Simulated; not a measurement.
Consider EuZn, space group Pm-3m.

It takes space group Pm-3m (No. 221, cubic). Conventional cell: a = 3.808 Å, b = 3.808 Å, c = 3.808 Å, α = 90.00°, β = 90.00°, γ = 90.00°. Nearest to Eu lie 8 Zn at 3.30 Å. Zn has 8 Eu at 3.30 Å nearest. Farther neighbours are not listed.

```xyz
4
Lattice="3.8080 0.0000 0.0000 0.0000 3.8080 0.0000 0.0000 0.0000 7.6160" Properties=species:S:1:pos:R:3 pbc="T T T"
Eu    0.0000    0.0000    0.0000
Eu    0.0000    0.0000    3.8080
Zn    1.9040    1.9040    1.9040
Zn    1.9040    1.9040    5.7120
```

Level of theory: PBEsol with U = 6 eV on Eu f; plane-wave spin-polarised DFT, collinear, default PAW files, self-consistent single point. Settings: cutoff 420 eV, 10×10×5 k-mesh, Fermi-Dirac occupations, smearing width 0.1 eV, search for lower states off, initial order antiferro q=(0,0,1/2) +-, supercell matrix ([1, 0, 0], [0, 1, 0], [0, 0, 2]), start orbitals atoms, PAW set soft 2, starting moments 7 -7 0 0 μB. Functional: PBEsol with U = 6 eV on Eu f. The cell is a database entry; whether it is the phase that this substance takes at low temperature was not checked, so the results belong to this structure alone. The program's own search for lower states was off in the run that this rests on. The 4f shell is half filled, so it carries no orbital moment to first order.

Question: Give the site moment at this level of theory.

By Hund's rule a half-filled 4f shell holds seven parallel spins, so Eu carries about 7 μB. Opposed moments of equal size cancel, so the cell has no net moment. Symmetry leaves 2 kinds of site among the 4 atoms, and equivalent atoms carry values of equal size. Of the site moment by atom, the largest in size is 6.95 μB, on Eu1.

Site moment by atom:

```tsv
atom	site moment (μB)
Eu1	6.95
Eu2	-6.95
Zn3	0.00
Zn4	0.00
```

The run (SCF, PBEsol+U, spin-polarised, EuZn, 4 atoms, k-mesh 10×10×5, cutoff 420 eV) took 9.9 s on 4 threads of Arm Neoverse V2, shared host.

[Logs and program files are shortened in this print: banners, set-up blocks, solver, clock and traceback lines can be left out without a mark of their own.]

[Logs are printed without paths, hosts, clocks, repeated set-up lines and the standing remarks that a program may print on its own settings, such as how far it seeks lower states.]

[Hosts, paths, dates, database ids (printed as entryN), source tags and the programs' standing remarks are cut or masked in the printed files.]

[Where a cell is said to come from a database of computed structures, the database is the Materials Project.]
